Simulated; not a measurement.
## hypothetical Cr3Pd: parallel and opposed starts

Does hypothetical Cr3Pd prefer parallel or opposed moments?

Calculated with an electronic-structure code; PBE; plane-wave spin-polarised DFT, collinear, default PAW files, relaxation of atoms and cell.

## Step 1: Starting point

The structure is cubic, space group Pm-3m (No. 221). Conventional cell: a = 3.856 Å, b = 3.856 Å, c = 3.856 Å, α = 90.00°, β = 90.00°, γ = 90.00°. Nearest to Cr lie 8 Cr at 2.73 Å and 4 Pd at 2.73 Å. Nearest to Pd lie 12 Cr at 2.73 Å. invented: Ni3Pt (Pm-3m) with Cr for Ni, Pd for Pt. Farther neighbours are not listed.

As a file:

```cif
data_structure
_symmetry_space_group_name_H-M 'Pm-3m'
_symmetry_Int_Tables_number 221
_cell_length_a 3.8565
_cell_length_b 3.8565
_cell_length_c 3.8565
_cell_angle_alpha 90.000
_cell_angle_beta 90.000
_cell_angle_gamma 90.000
_cell_volume 57.35
loop_
_atom_site_label
_atom_site_type_symbol
_atom_site_symmetry_multiplicity
_atom_site_Wyckoff_symbol
_atom_site_fract_x
_atom_site_fract_y
_atom_site_fract_z
_atom_site_occupancy
Cr1 Cr 3 c 0.50000 0.00000 0.50000 1
Pd1 Pd 1 a 0.00000 0.00000 0.00000 1
```

## Step 2: Coarse relaxation

Lattice and positions are set free, within the symmetry that the program keeps.

The input, input.yaml:

```yaml
crystal:
  lattice:
    - [3.856455, 0.0, 0.0]
    - [0.0, 3.856455, 0.0]
    - [0.0, 0.0, 3.856455]
  atoms:
    - { symbol: Cr, position: [0.5, 0.0, 0.5], spin: 2.5 }
    - { symbol: Cr, position: [0.0, 0.5, 0.5], spin: 2.5 }
    - { symbol: Cr, position: [0.5, 0.5, 0.0], spin: 2.5 }
    - { symbol: Pd, position: [0.0, 0.0, 0.0] }
magnetization:
  spin_polarized: true
kpoints:
  mp_grid: { grid: [8, 8, 8] }
hamiltonian:
  xc: pbe
scf:
  occupations: { method: fermi_dirac, width: 0.05 }
  lower_state_search: "off"
relax:
  adjacent_minimum: "off"
  f_tol: 0.05
  max_steps: 40
  cell: { stress_tol: 0.5 }
```

Run with:

```bash
$ dft run input.yaml --threads 2 --pin off --max-ram 5120MiB --backend cpu --events-out ev --progress --plain --runs-dir out
```

Numbers of over 12 decimals in the logs are rounded to 6 here.

The log of the run:

```text
Engine: dft, aarch64-unknown-linux-gnu
Pseudopotentials: kind: paw
Pseudopotential: Cr, paw, valence charge 14, recommended cutoff 420 eV (normal), Cr.paw
Pseudopotential: Pd, paw, valence charge 18, recommended cutoff 420 eV (normal), Pd.paw
Functional definition: PBE
  parameter kappa = 0.804
  parameter beta = 0.066725
  exchange = pbe_x(kappa = kappa, mu = beta*pi^2/3)
  correlation = pbe_c(beta = beta)
Crystal: 4 atoms, lattice volume = 57.354 Å³
Basis set: ecut = 420 eV, 1141 PW (Γ), exchange–correlation on 54×54×54 points (8 copies of the dense FFT grid, shifted against one another)
Bands: 41, of which v1, the nominal top of the filled ones, is band 30 counted from 1 (29 counted from 0)
Symmetry: 48 space group operations
Space group: Pm-3m (ITA 221), of the structure as read, at distance tolerance 3.9e-5 Å
Magnetic group: BNS 221.92 (UNI 1594), of the structure as read, at distance tolerance 3.9e-5 Å
k-points: 35 of 512
Non-local potential: Cr, projectors of the file, l = 0: 3, l = 1: 2, l = 2: 3, l = 3: 1
Non-local potential: Pd, projectors of the file, l = 0: 2, l = 1: 2, l = 2: 2, l = 3: 1
PAW form: soft (Blöchl's): semilocal exchange-correlation on the pseudo side does not see the compensation charge
PAW one-centre angular grid: Cr, 590 points (default); XC on 64 Gauss nodes
PAW one-centre angular grid: Pd, 590 points (default); XC on 64 Gauss nodes
Initial density: superposition of atomic densities (chi_scale 0.1, normalization cell, long waves kept (reshape's long-wave potential 0.00 eV rms))
Starting moments: Σ|m| = 7.5 μB on 3 of 4 sites
Initial wavefunctions: pseudopotential atomic-orbital guess
Functional: x = pbe(κ = 0.804, μ = 0.219515), c = pbe(β = 0.066725)
SCF iter   1: F=—  HF=-17116.246471 eV  |F-HF|=—  |Δ(HF+E_count)|=         —  Δρ=2.12e-1 (↑2.12e-1 ↓2.02e-1)  dr2=1.56e2  dr2_m=2.75e0  M=4.409 μB ∫|m|=5.609 μB  β_m=0.30  ethr=3.10e-3  ⟨swp⟩=4.5  Hψ=8648  notcnv=0
preconditioner: auto → Kerker (q_TF=auto, 2.749 Å⁻¹)  [metal: Δε(μ)=0.024 eV  Ē_g=5.134 eV  σ=0.050 eV  W_gap=0.12  n_scr=18 (ndim 8)  ℏωp=25.9 eV  f_vac=0.000  D(μ)=4.74/eV (n_scr^D=56)]
spin=Collinear: Kerker preconditioning applied to the charge; magnetization (m = ρ↑ − ρ↓) channel mixes plain (no charge-response kernel on spin).
SCF iter   2: F=—  HF=-17107.035434 eV  |F-HF|=—  |Δ(HF+E_count)|=    9.21e0  Δρ=1.79e-1 (↑1.79e-1 ↓4.56e-2)  dr2=1.98e1  dr2_m=4.15e0  M=3.689 μB ∫|m|=3.822 μB  β_m=0.30  ethr=3.10e-3  ⟨swp⟩=3.9  Hψ=7905  notcnv=0  defer=76
SCF iter   3: F=—  HF=-17104.676249 eV  |F-HF|=—  |Δ(HF+E_count)|=    2.36e0  Δρ=8.84e-2 (↑8.84e-2 ↓3.26e-2)  dr2=3.66e0  dr2_m=1.41e0  M=4.013 μB ∫|m|=4.149 μB  β_m=0.30  ethr=3.10e-3  ⟨swp⟩=2.3  Hψ=5640  notcnv=0  defer=65
SCF iter   4: F=—  HF=-17104.317842 eV  |F-HF|=—  |Δ(HF+E_count)|=   3.58e-1  Δρ=4.29e-2 (↑1.86e-2 ↓4.29e-2)  dr2=1.36e0  dr2_m=3.15e-1  M=4.387 μB ∫|m|=4.530 μB  β_m=1.00  ethr=3.10e-3  ⟨swp⟩=2.4  Hψ=5372  notcnv=0  defer=67
SCF iter   5: F=—  HF=-17104.457149 eV  |F-HF|=—  |Δ(HF+E_count)|=   1.39e-1  Δρ=3.84e-2 (↑3.84e-2 ↓1.62e-2)  dr2=1.68e0  dr2_m=1.34e-1  M=3.830 μB ∫|m|=3.944 μB  β_m=0.30  ethr=2.27e-3  ⟨swp⟩=2.7  Hψ=4702  notcnv=0  defer=63
SCF iter   6: F=—  HF=-17104.265978 eV  |F-HF|=—  |Δ(HF+E_count)|=   1.91e-1  Δρ=1.30e-2 (↑4.48e-3 ↓1.30e-2)  dr2=6.99e-2  dr2_m=2.85e-2  M=3.960 μB ∫|m|=4.063 μB  β_m=1.00  ethr=2.27e-3  ⟨swp⟩=2.6  Hψ=5238  notcnv=0  defer=63
SCF iter   7: F=—  HF=-17104.276682 eV  |F-HF|=—  |Δ(HF+E_count)|=   1.07e-2  Δρ=6.49e-3 (↑5.88e-3 ↓6.49e-3)  dr2=6.64e-3  dr2_m=1.84e-2  M=3.731 μB ∫|m|=3.830 μB  β_m=0.30  ethr=1.16e-4  ⟨swp⟩=2.0  Hψ=4308  notcnv=0  defer=65
[...]
SCF 1 converged in 24 iterations: F = -17104.509279 eV  dr2 = 2.69e-10
[...]
relax step   1: F+E_penalty+E_count = -17104.50927948 eV  Δ(F+E_penalty+E_count) = +0.000e0 eV  max|allowed force component| = 5.792e-29 eV/Å  Δτ_max = 0.0000 Å  P = -22.405 GPa  Ω = 57.354 Å³  (24 SCF iters, dr2 threshold 1.00e-7 eV, accepted)
[...]
relax step   2: F+E_penalty+E_count = -17105.05024890 eV  Δ(F+E_penalty+E_count) = -5.410e-1 eV  max|allowed force component| = 2.284e-29 eV/Å  Δτ_max = 0.0000 Å  P = +4.820 GPa  Ω = 49.368 Å³  energy of the carried Pulay correction = +3.303e-3 eV  (12 SCF iters, dr2 threshold 4.00e-7 eV, accepted)
[...]
relax step   4: F+E_penalty+E_count = -17105.06443446 eV  Δ(F+E_penalty+E_count) = -1.052e-3 eV  max|allowed force component| = 2.100e-29 eV/Å  Δτ_max = 0.0000 Å  P = -0.015 GPa  Ω = 50.362 Å³  energy of the carried Pulay correction = +2.866e-3 eV  (9 SCF iters, dr2 threshold 4.00e-7 eV, accepted)
[...]
relax step   5: F+E_penalty+E_count = -17105.06128420 eV  Δ(F+E_penalty+E_count) = +3.150e-3 eV  max|allowed force component| = 2.656e-29 eV/Å  Δτ_max = 0.0000 Å  P = +0.027 GPa  Ω = 50.362 Å³  stress off target by 2.68e-2 GPa  SCF on the basis re-selected at this cell (its energy is not comparable with the rows above)  (6 SCF iters)
basis re-selected at this cell: Δ(F+E_penalty+E_count) = +3.150e-3 eV, ΔP = +0.041 GPa vs the last step (what re-selecting the basis moved, of the pressure what is left beyond the Pulay correction that the steps carried, after the strain that the cell walked since its last selection, with what the two solves' SCF thresholds leave and, on support functions, any second-order correction that the steps lacked; it is no measure of the basis error at this ecutwfc). The dense FFT grid was sized anew with the basis: this SCF ran on 25×25×25 points, the steps before it on 27×27×27, so part of this shift can come from that change (see relax.cell in the input reference). [rest of the remark cut]
SCF converged after 6 iterations
Magnetization: 0.0000 μB (30.0000 up, 30.0000 down)
Absolute magnetization: 0.0000 μB (∫|ρ↑−ρ↓|, with the PAW one-centre terms)
Spin contamination: 0.0000 ħ² per cell (⟨S²⟩ above its minimum at these occupations)
Per-site moments (μB) at R_I (Å): [(3.3026748254706337e-6, 1.077148), (3.302674825343611e-6, 1.077148), (3.302674825398555e-6, 1.077148), (8.513687057688492e-7, 1.077148)]
Free energy (F): -17105.061284 eV
Harris-Foulkes:  -17105.061284 eV  (|F-HF|=1.92e-9)
Internal energy: -17105.020367 eV  (E = F + TS)
E sigma→0 (E₀):  -17105.040826 eV
Entropy (-TS):   -0.040917 eV (-10.229 meV/atom)
Fermi energy:    19.284423 eV
--- Per-component energies (eV) ---
  E_band       = -595.336810
  E_kinetic    = 1542.254245
  E_local      = -5360.206650  (includes V_loc(G=0)·N_el)
  E_nonlocal   = 450.163032
  E_hartree    = 2282.786138
  E_xc         = -589.229400
  E_vxc        = -748.233958  (∫ρ·V_xc dr)
  E_paw        = -7333.074109  (= ΣΔE_a)
  E_vpaw       = -1044.884862  (= ΣTr[D̂ρ^β])
  E_aug_tail   = 0.001122  (compensation charges beyond the density's cutoff)
  E_ewald      = -8097.714746
  E_smearing   = -0.040917  (= −TS)
  E_closure    = -0.000000  (closes the sum)
  Σ components = -17105.061284   (vs F -17105.061284, Δ=0.00e0)
--- Forces (eV/Å), atoms counted from 1 ---
  atom   1  Cr     0.00000000    -0.00000000     0.00000000
  atom   2  Cr    -0.00000000    -0.00000000     0.00000000
  atom   3  Cr    -0.00000000     0.00000000    -0.00000000
  atom   4  Pd     0.00000000    -0.00000000     0.00000000
  max |Σ_I F_I| component: 1.16e-29 eV/Å
--- Stress (GPa, compression-positive) ---
        0.026771       0.000000      -0.000000
        0.000000       0.026771      -0.000000
       -0.000000      -0.000000       0.026771
  P = ⅓ Tr σ = 0.0268 GPa (0.268 kbar)
--- Relaxed structure (4 steps of the walk, 4 accepted, 1 SCFs on fresh bases) ---
  F+E_penalty+E_count = -17105.06128420 eV   max|allowed force component| = 2.656e-29 eV/Å   (the final SCF, on the basis selected at the relaxed cell)
  cell:  # Å, volume = 50.3616 Å³
    - [3.692892, 0, 0]
    - [0, 3.692892, 0.0]
    - [0, 0.0, 3.692892]
  atoms:
    - { symbol: Cr, position: [0.5, 0, 0.500000] }
    - { symbol: Cr, position: [0, 0.500000, 0.500000] }
    - { symbol: Cr, position: [0.5, 0.500000, 0] }
    - { symbol: Pd, position: [0, 0, 0] }
```

The job ended after 33 s (2 threads of Arm Neoverse V1, shared host; peak memory 0.38 GiB).

The steps of the relaxation:

```
step  energy less that of the first step (eV)  largest force component (eV/Å)  pressure (GPa)  volume (Å³)
   1                                   0.0000                          0.0000          -22.41        57.35
   2                                  -0.5410                          0.0000            4.82        49.37
   3                                  -0.5541                          0.0000           -1.17        50.62
   4                                  -0.5552                          0.0000           -0.01        50.36
  5*                                  -0.5520                          0.0000            0.03        50.36
```

Relaxation steps marked * repeat the geometry before them on a plane-wave basis chosen anew for their cell, so energy and pressure can jump there.

Forces are held to the 48 operations that the run works with; a distortion that breaks them can't arise in this run.

```
conventional cell, symmetrised  before  after   change
                         a (Å)   3.856  3.693   -4.2 %
                         b (Å)   3.856  3.693   -4.2 %
                         c (Å)   3.856  3.693   -4.2 %
              volume (Å³/atom)   14.34  12.59  -12.2 %
```

Final coordinates:

```cif
data_structure
_symmetry_space_group_name_H-M 'P 1'
_symmetry_Int_Tables_number 1
_cell_length_a 3.6929
_cell_length_b 3.6929
_cell_length_c 3.6929
_cell_angle_alpha 90.000
_cell_angle_beta 90.000
_cell_angle_gamma 90.000
_cell_volume 50.36
loop_
_atom_site_label
_atom_site_type_symbol
_atom_site_fract_x
_atom_site_fract_y
_atom_site_fract_z
_atom_site_occupancy
Cr1 Cr 0.50000 0.00000 0.50000 1
Cr2 Cr 0.00000 0.50000 0.50000 1
Cr3 Cr 0.50000 0.50000 0.00000 1
Pd4 Pd 0.00000 0.00000 0.00000 1
```

The relaxation ends with a pressure of 0.03 GPa.

## Step 3: Relaxation

This relaxation starts from the cell in which the run before ended, with a plane-wave basis chosen for that cell.

input.yaml, the sections that differ from step 2:

```yaml
crystal:
  lattice:
    - [3.69289158, 0.0, 0.0]
    - [0.0, 3.69289158, 0.0]
    - [0.0, 0.0, 3.69289158]
  atoms:
    - { symbol: Cr, position: [0.5, 0.0, 0.5], spin: 2.5 }
    - { symbol: Cr, position: [0.0, 0.5, 0.5], spin: 2.5 }
    - { symbol: Cr, position: [0.5, 0.5, 0.0], spin: 2.5 }
    - { symbol: Pd, position: [0.0, 0.0, 0.0] }
kpoints:
  mp_grid: { grid: [12, 12, 12] }
relax:
  adjacent_minimum: "off"
  f_tol: 0.01
  max_steps: 60
  cell: {}
# magnetization, hamiltonian, scf: as in step 2
```

The log of the run:

```text
[...]
Crystal: 4 atoms, lattice volume = 50.362 Å³
Basis set: ecut = 420 eV, 1021 PW (Γ), exchange–correlation on 50×50×50 points (8 copies of the dense FFT grid, shifted against one another)
Bands: 41, of which v1, the nominal top of the filled ones, is band 30 counted from 1 (29 counted from 0)
Symmetry: 48 space group operations
[...]
k-points: 84 of 1728
[...]
Starting moments: Σ|m| = 7.5 μB on 3 of 4 sites
[...]
SCF iter   1: F=—  HF=-17115.661860 eV  |F-HF|=—  |Δ(HF+E_count)|=         —  Δρ=2.17e-1 (↑2.17e-1 ↓2.11e-1)  dr2=1.29e2  dr2_m=3.89e0  M=3.912 μB ∫|m|=4.923 μB  β_m=0.30  ethr=3.10e-3  ⟨swp⟩=4.9  Hψ=20929  notcnv=0
[...]
SCF iter  19: F=-17105.060209 eV  HF=-17105.060209 eV  |F-HF|=2.55e-11  |Δ(HF+E_count)|=  6.44e-10  Δρ=3.51e-7 (↑3.51e-7 ↓2.93e-7)  dr2=3.02e-11  dr2_m=3.63e-11  M=0.000 μB ∫|m|=0.000 μB  ethr=2.64e-12  ⟨swp⟩=1.0  Hψ=18901  notcnv=0
[...]
SCF 1 converged in 19 iterations: F = -17105.060209 eV  dr2 = 3.02e-11
[...]
relax step   1: F+E_penalty+E_count = -17105.06020925 eV  Δ(F+E_penalty+E_count) = +0.000e0 eV  max|allowed force component| = 5.995e-29 eV/Å  Δτ_max = 0.0000 Å  P = +0.006 GPa  Ω = 50.362 Å³  (19 SCF iters, dr2 threshold 1.00e-7 eV, accepted)
[...]
eigensolver tolerance schedule: the retry pair's looser diagonalisation over-reported the residual by 240616.51 of it (diagonalisation noise at an unbounded share of the residual, at the tolerance the schedule requests for it); recorded, not acted on — ethr = c·dr2/N_el stays at c = 1.0e-1
[...]
SCF 2 converged in 3 iterations: F = -17105.060209 eV  dr2 = 1.58e-11
[...]
relax step   2: F+E_penalty+E_count = -17105.06020925 eV  Δ(F+E_penalty+E_count) = -5.093e-11 eV  max|allowed force component| = 4.608e-29 eV/Å  Δτ_max = 0.0000 Å  P = +0.006 GPa  Ω = 50.362 Å³  stress off target by 5.57e-3 GPa  SCF on the basis re-selected at this cell (its energy is not comparable with the rows above)  (3 SCF iters)
basis re-selected at this cell: Δ(F+E_penalty+E_count) = -5.093e-11 eV, ΔP = +0.000 GPa vs the last step (what re-selecting the basis moved, of the pressure what is left beyond the Pulay correction that the steps carried, after the strain that the cell walked since its last selection, with what the two solves' SCF thresholds leave and, on support functions, any second-order correction that the steps lacked; it is no  [...]
SCF converged after 3 iterations
Magnetization: 0.0000 μB (30.0000 up, 30.0000 down)
Absolute magnetization: 0.0000 μB (∫|ρ↑−ρ↓|, with the PAW one-centre terms)
[...]
Per-site moments (μB) at R_I (Å): [(7.786059019818954e-7, 1.077148), (7.78605901834857e-7, 1.077148), (7.786059018332728e-7, 1.077148), (-6.007253013773374e-7, 1.077148)]
Free energy (F): -17105.060209 eV
[...]
Internal energy: -17105.017745 eV  (E = F + TS)
E sigma→0 (E₀):  -17105.038977 eV
Entropy (-TS):   -0.042464 eV (-10.616 meV/atom)
Fermi energy:    19.276408 eV
[...]
--- Stress (GPa, compression-positive) ---
        0.005568       0.000000      -0.000000
        0.000000       0.005568       0.000000
        0.000000       0.000000       0.005568
  P = ⅓ Tr σ = 0.0056 GPa (0.056 kbar)
--- Relaxed structure (1 steps of the walk, 1 accepted, 1 SCFs on fresh bases) ---
[...]
cell:  # Å, volume = 50.3616 Å³
    - [3.69289158, 0.0, 0.0]
    - [0.0, 3.69289158, 0.0]
    - [0.0, 0.0, 3.69289158]
  atoms:
    - { symbol: Cr, position: [0.5, 0.0, 0.5] }
    - { symbol: Cr, position: [0.0, 0.5, 0.5] }
    - { symbol: Cr, position: [0.5, 0.5, 0.0] }
    - { symbol: Pd, position: [0.0, 0.0, 0.0] }
```

Wall time 29 s (2 threads); peak memory 0.48 GiB.

Little changed from the start: no atom moved by 0.005 Å and no cell edge by 0.1 %.

(Continued in part 2 of 2.)

[Logs and program files are shortened in this print: banners, set-up blocks, solver, clock and traceback lines can be left out without a mark of their own.]

[Logs are printed without paths, hosts, clocks, repeated set-up lines and the standing remarks that a program may print on its own settings, such as how far it seeks lower states.]

[Hosts, paths, dates, database ids (printed as entryN), source tags and the programs' standing remarks are cut or masked in the printed files.]

[Where a cell is said to come from a database of computed structures, the database is the Materials Project.]
